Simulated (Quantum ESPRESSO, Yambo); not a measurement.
A series of runs on GaAs (F-43m).

```
Ga As
1.0
     0.00000    2.82685    2.82685
     2.82685    0.00000    2.82685
     2.82685    2.82685    0.00000
Ga As
1 1
Direct
  0.00000 0.00000 0.00000
  0.25000 0.25000 0.25000
```

The cell and positions come from the Crystallography Open Database and are kept as given unless a step says otherwise.

G0W0 on PBE (4×4×4 mesh, Godby-Needs plasmon pole) with the bands raised and the other setting held. Program: Yambo 5.3.0.

```tsv
run	1000 / bands	G0W0 gap (eV)
427 bands, screening to 210.9 eV	2.342	1.112
210 bands, screening to 210.9 eV	4.762	1.141
124 bands, screening to 210.9 eV	8.065	1.176
72 bands, screening to 210.9 eV	13.89	1.209
45 bands, screening to 210.9 eV	22.22	1.231
```

Question: Fit the values against 1000 / bands by a straight line and predict the withheld run, 312 bands, screening to 210.9 eV (1000 / bands = 3.205). How good is the prediction?

Least squares: the means are x = 10.26 and y = 1.174 eV; Σ(x − x̄)(y − ȳ) = 1.474 and Σ(x − x̄)² = 254, so the slope is 0.005805.

G0W0: 1.115 +0.00580 x eV, with an r.m.s. residual of 0.013 eV. It predicts 1.133 eV; the run gave 1.124 eV, a miss of −0.009 eV, 8 % of the range of the series. The prediction is good.

With all rows in place the slope between neighbours lies between +0.002591 and +0.01359, so the series is no line and its intercept is not to be trusted; the two rows nearest to it give 1.080 eV.

Bands and cutoff are coupled, so one setting never gives the basis limit.

Limits: not at the basis limit; no spin-orbit coupling; coarse k mesh.

Measured cost of this study's runs, whether or not they are used above (PBE, GaAs, 2 atoms, cutoff 104 Ry), all on 4 MPI ranks of Arm Neoverse V2, shared host:

| program | run | k-mesh | bands | wall time |
| --- | --- | --- | --- | --- |
| Quantum ESPRESSO's pw.x | SCF | 6×6×6 | – | 12 s |
| Quantum ESPRESSO's pw.x | states at fixed density | 4×4×4 | 427 | 74 s |

Each time is that of one step. Some steps read the files of earlier runs, which need not all be listed here.

[Paths, hosts, dates, memory and timing lines, banners, echoed tables and standing remarks are left out of the program output.]

[Logs are printed without paths, hosts, clocks, repeated set-up lines and the standing remarks that a program may print on its own settings, such as how far it seeks lower states.]

[Runs of the session that timed out or met a known fault of the program may be left out.]

[Hosts, paths, dates, database ids (printed as entryN), source tags and the programs' standing remarks are cut or masked in the printed files.]

[This study's Quantum ESPRESSO runs used version 7.5.]
